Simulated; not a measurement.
# What other settings do to the phonons of EuS (Fm-3m), part 3 of 4

Which inputs matter for the phonons of EuS (Fm-3m), and which break the run?

DFT PBEsol+U, scalar-relativistic, plane waves, PAW.

So far, highest frequency on the path or at a solved wavevector (cm⁻¹): step 3 (response at finite wavevector) 256.

The database entry behind the starting cell differs from later determinations by our own check (0.1 to 0.3 % short, probably kX units), so it need not match the best structure at ambient conditions.

**5. Test: a typed displacement of 0.08 Å**

The change under test: a typed displacement of 0.08 Å. A short step drowns in force noise and a long one picks up anharmonic terms. Against the base run the input also has finite displacements, to which this key belongs, in place of linear response, in a 2×2×2 supercell and no typed dielectric and Born tensors.

input.yaml

```yaml
crystal:
  lattice:
    - [0.0, 2.9368372935, 2.9368372935]
    - [2.9368372935, 0.0, 2.9368372935]
    - [2.9368372935, 2.9368372935, 0.0]
  atoms:
    - { symbol: Eu, position: [0.0, 0.0, 0.0], spin: 7.53 }
    - { symbol: S, position: [0.5, 0.5, 0.5] }
kpoints:
  mp_grid: { grid: [12, 12, 12] }
hamiltonian:
  xc: pbesol
  hubbard: { sites: [{ species: Eu, l: f, u_eff: 6.0 }] }
scf:
  occupations: { method: gaussian, width: 0.02 }
output:
  eigenvalues: true
magnetization:
  spin_polarized: true
phonons:
  method: fd
  supercell: [2, 2, 2]
  temperatures: { t_max: 1000, t_step: 50 }
  qpath:
    path:
      - [[0.0, 0.0, 0.0], [0.5, 0.0, 0.5], [0.625, 0.25, 0.625]]
      - [[0.375, 0.375, 0.75], [0.0, 0.0, 0.0], [0.5, 0.5, 0.5], [0.5, 0.25, 0.75], [0.5, 0.0, 0.5]]
    npoints: 10
  amplitude: 0.08
```

On the command line:

```sh
> dft run input.yaml --threads 4 --pin off --max-ram 14336MiB --backend cpu --events-out ev --progress --plain --runs-dir out
```

Numbers of over 12 decimals in the logs are rounded to 6 here.

Log:

```text
Warning: this run starts from the given moments with a Hubbard term on the open 4f shell of Eu (site 0, from 0). Moments do not say which orbitals of that shell are filled, and this run does not search for that, so it can stay in a state far above the lowest one. No value of scf.lower_state_search searches here. Run a single point of this cell first, which does where it tells open_shell_order_search, and compare the energies; to stay in its state continue from it (checkpoint.read, with crystal.symmetry.detect: false where seed_not_kept_whole warns)
[...]
Crystal: 2 atoms, lattice volume = 50.661 Å³
Basis set: ecut = 420 eV, 965 PW (Γ), exchange–correlation on 60×60×60 points (8 copies of the dense FFT grid, shifted against one another)
Bands: 20, of which v1, the nominal top of the filled ones, is band 12 counted from 1 (11 counted from 0)
Symmetry: 48 space group operations
[...]
k-points: 72 of 1728
[...]
Starting moments: Σ|m| = 7.53 μB on 1 of 2 sites
[...]
SCF 1 converged in 11 iterations: F = -9553.443595 eV  dr2 = 1.38e-9
[...]
Crystal: 16 atoms, lattice volume = 405.284 Å³
Basis set: ecut = 420 eV, 7823 PW (Γ), exchange–correlation on 120×120×120 points (8 copies of the dense FFT grid, shifted against one another)
Bands: 160, of which v1, the nominal top of the filled ones, is band 92 counted from 1 (91 counted from 0)
Symmetry: 384 space group operations
k-points: 16 of 216
[...]
SCF iter   1: F=—  HF=-76427.548334 eV  |F-HF|=—  |Δ(HF+E_count)|=         —  Δρ=3.09e-6 (↑3.09e-6 ↓2.67e-6)  dr2=1.03e-8  dr2_m=2.25e-8  M=56.000 μB ∫|m|=57.154 μB  β_m=0.30  ethr=2.01e-8  ⟨swp⟩=5.2  Hψ=41754  notcnv=0
[...]
spin=Collinear: Resta preconditioning applied to the charge; magnetization (m = ρ↑ − ρ↓) channel mixes plain (no charge-response kernel on spin).
SCF iter   2: F=—  HF=-76427.548763 eV  |F-HF|=—  |Δ(HF+E_count)|=   4.30e-4  Δρ=2.31e-6 (↑2.31e-6 ↓2.09e-6)  dr2=6.10e-9  dr2_m=1.32e-8  M=56.000 μB ∫|m|=57.154 μB  β_m=0.65  ethr=5.60e-12  ⟨swp⟩=3.2  Hψ=10328  notcnv=0
SCF iter   3: F=-76427.548763 eV  HF=-76427.548763 eV  |F-HF|=4.37e-10  |Δ(HF+E_count)|=   3.14e-8  Δρ=4.26e-7 (↑4.26e-7 ↓1.30e-7)  dr2=8.82e-10  dr2_m=1.79e-10  M=56.000 μB ∫|m|=57.154 μB  ethr=1.00e-12  ⟨swp⟩=4.8  Hψ=21339  notcnv=0
SCF 2 converged in 3 iterations: F = -76427.548763 eV  dr2 = 8.82e-10
[...]
SCF iter   2: F=-9553.443595 eV  HF=-9553.443595 eV  |F-HF|=7.28e-12  |Δ(HF+E_count)|=   2.02e-7  Δρ=3.12e-7 (↑3.12e-7 ↓1.38e-7)  dr2=3.98e-11  dr2_m=1.62e-11  M=7.000 μB ∫|m|=7.144 μB  ethr=1.00e-12  ⟨swp⟩=5.6  Hψ=10393  notcnv=0
SCF 3 converged in 2 iterations: F = -9553.443595 eV  dr2 = 3.98e-11
k-points: 163 of 1728 (irreducible under 8 space group operations, time reversal used)
[...]
SCF iter   2: F=-9553.443595 eV  HF=-9553.443595 eV  |F-HF|=0.00e0  |Δ(HF+E_count)|=   8.88e-9  Δρ=2.08e-7 (↑2.08e-7 ↓1.18e-7)  dr2=1.80e-11  dr2_m=9.46e-12  M=7.000 μB ∫|m|=7.144 μB  ethr=1.00e-12  ⟨swp⟩=10.0  Hψ=31344  notcnv=0
SCF 4 converged in 2 iterations: F = -9553.443595 eV  dr2 = 1.80e-11
[...]
Bands: 16, of which v1, the nominal top of the filled ones, is band 12 counted from 1 (11 counted from 0)
k-points: 182 of 1728 (irreducible under 12 space group operations)
[...]
Eigensolver: Dense (364 Hₖ)
SCF iter   1: F=—  HF=-9553.442270 eV  |F-HF|=—  |Δ(HF+E_count)|=         —  Δρ=6.26e-5 (↑6.26e-5 ↓4.41e-5)  dr2=8.06e-7  dr2_m=3.31e-7  M=7.000 μB ∫|m|=7.144 μB  β_m=0.30  ethr=1.00e-1
[...]
SCF iter   4: F=-9553.442271 eV  HF=-9553.442271 eV  |F-HF|=1.38e-9  |Δ(HF+E_count)|=   1.52e-7  Δρ=3.32e-6 (↑3.32e-6 ↓1.43e-6)  dr2=2.61e-9  dr2_m=1.85e-9  M=7.000 μB ∫|m|=7.144 μB  ethr=1.65e-9
SCF 1 converged in 4 iterations: F = -9553.442271 eV  dr2 = 2.61e-9
[...]
Symmetry: 8 space group operations
k-points: 30 of 216 (time reversal used)
[...]
SCF iter  12: F=-76427.531591 eV  HF=-76427.531591 eV  |F-HF|=2.91e-11  |Δ(HF+E_count)|=  2.91e-11  Δρ=5.13e-8 (↑5.13e-8 ↓3.01e-8)  dr2=1.70e-11  dr2_m=2.75e-12  M=56.000 μB ∫|m|=57.155 μB  ethr=1.00e-12  ⟨swp⟩=4.6  Hψ=26980  notcnv=0
SCF 2 converged in 12 iterations: F = -76427.531591 eV  dr2 = 1.70e-11
[...]
SCF iter  11: F=-76427.533291 eV  HF=-76427.533291 eV  |F-HF|=4.37e-11  |Δ(HF+E_count)|=  1.46e-11  Δρ=8.37e-8 (↑8.37e-8 ↓2.38e-8)  dr2=3.15e-11  dr2_m=5.71e-12  M=56.000 μB ∫|m|=57.155 μB  ethr=1.00e-12  ⟨swp⟩=4.3  Hψ=26277  notcnv=0
SCF 3 converged in 11 iterations: F = -76427.533291 eV  dr2 = 3.15e-11
[...]
the harmonic batch is solved at displacements of 0.04 Å and a dr2 threshold of 1.0e-9 eV too, to whose constants those of the typed 0.08 Å and 1.0e-9 eV are held (scf.occupations.method, Limitations)
[...]
SCF iter   3: F=-76427.548763 eV  HF=-76427.548763 eV  |F-HF|=4.37e-10  |Δ(HF+E_count)|=   3.14e-8  Δρ=4.26e-7 (↑4.26e-7 ↓1.30e-7)  dr2=8.82e-10  dr2_m=1.79e-10  M=56.000 μB ∫|m|=57.154 μB  ethr=1.00e-12  ⟨swp⟩=4.8  Hψ=21339  notcnv=0
SCF 4 converged in 3 iterations: F = -76427.548763 eV  dr2 = 8.82e-10
[...]
SCF iter  10: F=-76427.544493 eV  HF=-76427.544493 eV  |F-HF|=2.91e-11  |Δ(HF+E_count)|=  5.82e-11  Δρ=6.42e-8 (↑6.42e-8 ↓5.18e-8)  dr2=3.40e-11  dr2_m=2.56e-12  M=56.000 μB ∫|m|=57.154 μB  ethr=1.00e-12  ⟨swp⟩=5.0  Hψ=28117  notcnv=0
SCF 5 converged in 10 iterations: F = -76427.544493 eV  dr2 = 3.40e-11
[...]
SCF iter  10: F=-76427.544916 eV  HF=-76427.544916 eV  |F-HF|=5.82e-11  |Δ(HF+E_count)|=  1.75e-10  Δρ=1.08e-7 (↑1.08e-7 ↓2.18e-8)  dr2=4.86e-11  dr2_m=9.65e-12  M=56.000 μB ∫|m|=57.154 μB  ethr=1.00e-12  ⟨swp⟩=4.1  Hψ=26252  notcnv=0
SCF 6 converged in 10 iterations: F = -76427.544916 eV  dr2 = 4.86e-11
WARN: the harmonic batch is taken at displacements of 0.04 Å and a dr2 threshold of 1.0e-9 eV from here on, in place of the typed 0.08 Å and 1.0e-9 eV, a step that its levels, its solves or its constants may not bear out (scf.occupations.method, Limitations); of what is allowed (1 % of a squared frequency or a pattern's product, and what the solves leave) the two part by 1.79
[...]
SCF iter   3: F=-76427.548763 eV  HF=-76427.548763 eV  |F-HF|=4.37e-10  |Δ(HF+E_count)|=   3.14e-8  Δρ=4.26e-7 (↑4.26e-7 ↓1.30e-7)  dr2=8.82e-10  dr2_m=1.79e-10  M=56.000 μB ∫|m|=57.154 μB  ethr=1.00e-12  ⟨swp⟩=4.8  Hψ=21339  notcnv=0
SCF 7 converged in 3 iterations: F = -76427.548763 eV  dr2 = 8.82e-10
[...]
SCF iter  10: F=-76427.547697 eV  HF=-76427.547697 eV  |F-HF|=1.46e-11  |Δ(HF+E_count)|=  4.37e-11  Δρ=5.26e-8 (↑5.26e-8 ↓3.15e-8)  dr2=2.04e-11  dr2_m=1.30e-12  M=56.000 μB ∫|m|=57.154 μB  ethr=1.00e-12  ⟨swp⟩=4.2  Hψ=25385  notcnv=0
SCF 8 converged in 10 iterations: F = -76427.547697 eV  dr2 = 2.04e-11
[...]
SCF iter   9: F=-76427.547803 eV  HF=-76427.547803 eV  |F-HF|=1.46e-11  |Δ(HF+E_count)|=  5.82e-11  Δρ=1.09e-7 (↑1.09e-7 ↓4.99e-8)  dr2=6.84e-11  dr2_m=9.26e-12  M=56.000 μB ∫|m|=57.154 μB  ethr=1.00e-12  ⟨swp⟩=3.1  Hψ=31501  notcnv=0
SCF 9 converged in 9 iterations: F = -76427.547803 eV  dr2 = 6.84e-11
the harmonic batch is taken at displacements of 0.02 Å and a dr2 threshold of 1.0e-9 eV from here on, in place of 0.04 Å and 1.0e-9 eV, a step that its levels, its solves or its constants may not bear out (scf.occupations.method, Limitations); of what is allowed (1 % of a squared frequency or a pattern's product, and what the solves leave) the two part by 0.44
SCF converged after 3 iterations
Magnetization: 56.0000 μB (120.0000 up, 64.0000 down)
Absolute magnetization: 57.1540 μB (∫|ρ↑−ρ↓|, with the PAW one-centre terms)
[...]
Per-site moments (μB) at R_I (Å): [(6.843689, 1.211445), (-0.067960, 1.211445), (6.843689, 1.211445), (-0.067960, 1.211445), (6.843689, 1.211445), (-0.067960, 1.211445), (6.843689, 1.211445), (-0.067960, 1.211445), (6.843689, 1.211445), (-0.067960, 1.211445), (6.843689, 1.211445), (-0.067960, 1.211445), (6.843689, 1.211445), (-0.067960, 1.211445), (6.843689, 1.211445), (-0.067960, 1.211445)]
Free energy (F): -76427.548763 eV
[...]
Internal energy: -76427.548763 eV  (E = F + TS)
E sigma→0 (E₀):  -76427.548763 eV
Fermi energy:    9.648773 eV
[...]
--- Band table (eV; the first three rows and the last of 32) ---
  k-point 0 ↑: bands = [... 8 lower, -9.3183, -9.3183, -9.3183, -9.3183, -9.1819, -9.1819, -9.1819, -9.0021, ... 144 higher]
  k-point 1 ↑: bands = [... 8 lower, -9.3019, -9.3019, -9.3019, -9.2916, -9.1745, -9.1745, -9.1745, -9.0139, ... 144 higher]
  k-point 2 ↑: bands = [... 8 lower, -9.2581, -9.2581, -9.2581, -9.2170, -9.1696, -9.1696, -9.1696, -9.0299, ... 144 higher]
  k-point 15 ↓: bands = [... 8 lower, -7.0333, -7.0333, -7.0059, -7.0059, -6.9472, -6.9472, -6.9187, -6.9187, ... 144 higher]
--- Phonons: 2 displaced members + reference (amplitude 0.02 Å, Σ member SCF iterations 19) ---
  symmetry images taken by strict's conditions (phonons.symmetry_images: auto; settled by no image being taken that strict refuses)
  ASR residual: 3.237e-4 → 0.000e0 eV/Å²; symmetrization residual: 1.264e-4 eV/Å²
  largest component of a force at the reference: 2.2e-27 eV/Å
  ASR residual per site (eV/Å²): 2.19e-5 3.24e-4
  Γ frequencies (cm⁻¹): 0.00 0.00 0.00 176.34 176.34 176.34
  Unit cell's response to a homogeneous field: 3 representative field directions (Σ response iterations 15)
  ε∞ (high-frequency dielectric tensor):
        7.424504    -0.000000     0.000000
       -0.000000     7.424504    -0.000000
        0.000000    -0.000000     7.424504
  ε⁰ (static dielectric tensor): not given — the deck does not say what the cell's rigid motions are, and on a molecule in a box or a wire the rigid rotations would enter the sum over the modes at Γ. For a crystal or a slab, whose only rigid motions are the translations, set phonons.rigid_motions: translations.
  Born effective charges Z* (e; rows j = field, columns β = displacement):
    site 0:
         2.63811    0.00000   -0.00000
        -0.00000    2.63811   -0.00000
         0.00000   -0.00000    2.63811
    site 1:
        -2.63811   -0.00000    0.00000
         0.00000   -2.63811    0.00000
        -0.00000    0.00000   -2.63811
  Z* charge neutrality: 1.113e-3 e pre-enforcement
  solved inside a basis spanned on the 12×12×12 k-mesh, on 12×12×12 k-points, its susceptibility summed on 16×16×16: ε∞ is read to err by 2.2e-2, Z* by 1.8e-2 e; Z* is corrected for what the basis lacks
  optical modes at Γ without the LO–TO term, one row a degenerate level:
      ω (cm⁻¹)  modes    IR ((D/Å)²/amu)
        176.34      3            18.1944
  optical modes at Γ + LO–TO along q̂ = [1.0000, 0.0000, 0.0000]:
      ω (cm⁻¹)  modes    IR ((D/Å)²/amu)
        176.34      2            12.1296
        255.90      1             6.0648
  optical modes at Γ + LO–TO along q̂ = [0.0000, 1.0000, 0.0000]:
      ω (cm⁻¹)  modes    IR ((D/Å)²/amu)
        176.34      2            12.1296
        255.90      1             6.0648
  optical modes at Γ + LO–TO along q̂ = [0.0000, 0.0000, 1.0000]:
      ω (cm⁻¹)  modes    IR ((D/Å)²/amu)
        176.34      2            12.1296
        255.90      1             6.0648
[...]
```

Run time: 7.4 min. Hardware: 4 threads of Intel Xeon 6975P-C (Granite Rapids), shared host; peak memory 5 GiB; 28 min of CPU time.

This step gave:

* magnetization: 56.00 μB
* absolute magnetization: 57.15 μB
* atoms in the supercell: 16
* sum-rule residual before enforcement: 3.24e-4 eV/Å²
* miss of the charge sum rule: 0.001113 e
* estimated error of the dielectric tensor: 0.02166
* estimated error of the Born charges: 0.01824 e
* mean frequency: 147.8 cm⁻¹
* Debye temperature (second moment): 299 K
* logarithmic mean frequency: 132.7 cm⁻¹
* highest optical mode at the zone centre (no LO-TO term): 176.3 cm⁻¹
* lowest optical zone-centre mode: 176.3 cm⁻¹
* mean high-frequency dielectric constant: 7.424
* top of the zone-centre spectrum with the field: 255.9 cm⁻¹
* zero-point energy per atom: 27.48 meV
* heat capacity at 300 K: 23.76 J/(mol atoms K)

Without the LO-TO term. Patterns of degenerate modes are one choice out of their space. Modes at Γ, with each element's share of the kinetic energy:

| mode | frequency (cm⁻¹) | symmetry | Eu % | S % |
| --- | --- | --- | --- | --- |
| 1 | 0.0 | acoustic | 83 | 17 |
| 2 | 0.0 | acoustic | 83 | 17 |
| 3 | 0.0 | acoustic | 83 | 17 |
| 4 | 176.3 | T1u | 17 | 83 |
| 5 | 176.3 | T1u | 17 | 83 |
| 6 | 176.3 | T1u | 17 | 83 |

With finite displacements and a typed displacement of 0.08 Å in place of linear response, the modes at Γ move by up to 0.1 cm⁻¹. The program judged the typed step too long and went on with 0.02 Å, as its log says.

(Continued in part 4 of 4.)

[Logs are printed without paths, hosts, clocks, repeated set-up lines and the standing remarks that a program may print on its own settings, such as how far it seeks lower states.]

[Hosts, paths, dates, database ids (printed as entryN), source tags and the programs' standing remarks are cut or masked in the printed files.]
